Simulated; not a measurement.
Consider CsSnBr3 (Pm-3m).

```yaml
crystal:
  lattice:
    - [5.79560, 0.00000, 0.00000]
    - [0.00000, 5.79560, 0.00000]
    - [0.00000, 0.00000, 5.79560]
  atoms:
    - { symbol: Cs, position: [0.00000, 0.00000, 0.00000] }
    - { symbol: Sn, position: [0.50000, 0.50000, 0.50000] }
    - { symbol: Br, position: [0.50000, 0.00000, 0.50000] }
    - { symbol: Br, position: [0.50000, 0.50000, 0.00000] }
    - { symbol: Br, position: [0.00000, 0.50000, 0.50000] }
```

Geometry: measured lattice cell, ions relaxed with PBE; the structure entry is the Materials Project's. The runs that relaxed it are not among those shown. Spin-orbit coupling is left out unless a run names it. PAW set soft_2, made with PBE.

Gaps computed with an electronic-structure code without a self-energy: PBE 0.38 eV, HSE06 0.80 eV, PBE0 1.39 eV and DDH-PBE0 0.91 eV.

Estimate the G0W0@PBE gap with 4×4×4 mesh, 979 empty bands, screening to 170 eV, default PAW files.

About 0.94 eV: on its mesh the run moves the gap from 0.38 eV by +0.57 eV. Among the scalar-relativistic levels given, DDH-PBE0 is nearest (−0.03 eV). Bands and cutoff are finite, so the gap is not at the basis limit. The miss can reach some tenths of an eV and take either sign; the mesh is an error of its own. The 4×4×4 mesh is coarse for this cell (its supercell is 23 Å along the shortest edge). The RPA ε∞ on it, from the PBE start, is 45.42; such meshes misread the long-range screening, most where the gap is narrow. This is the ideal cubic cell; many perovskites, halides above all, are cubic only on average, and local tilts or off-centring can widen the gap. The RPA ε∞ on this mesh reaches over 25; with a narrow direct gap a coarse mesh can overstate it, and the correction is then too small. The many-body steps are scalar-relativistic: spin-orbit coupling is not in them.

Wall times in the study that this comes from, which may hold more runs than are used here (CsSnBr3, 5 atoms, k-mesh 4×4×4, cutoff 420 eV), all on 1 × NVIDIA H100 80GB HBM3 (shared by up to 6 runs) with 3 threads of AMD EPYC 7R13 (Zen 3), shared host:

| run | level | empty bands | screening cutoff | frequencies | wall time |
| --- | --- | --- | --- | --- | --- |
| SCF and bands | PBE | – | – | – | 4.1 s |
| G0W0 | PBE | 979 | 170 eV | contour deformation | 52 s |
| SCF and bands | HSE06 | – | – | – | 26 s |
| SCF and bands | PBE0 | – | – | – | 21 s |
| SCF and bands | dielectric-dependent PBE0 | – | – | – | 24 s |

[Paths, hosts, dates, memory and timing lines, banners, echoed tables and standing remarks are left out of the program output.]

[Logs are printed without paths, hosts, clocks, repeated set-up lines and the standing remarks that a program may print on its own settings, such as how far it seeks lower states.]

[Runs of the session that timed out or met a known fault of the program may be left out.]

[Cells called generated may have been cut or substituted from an entry of the Crystallography Open Database or the Materials Project.]

[Hosts, paths, dates, database ids (printed as entryN), source tags and the programs' standing remarks are cut or masked in the printed files.]
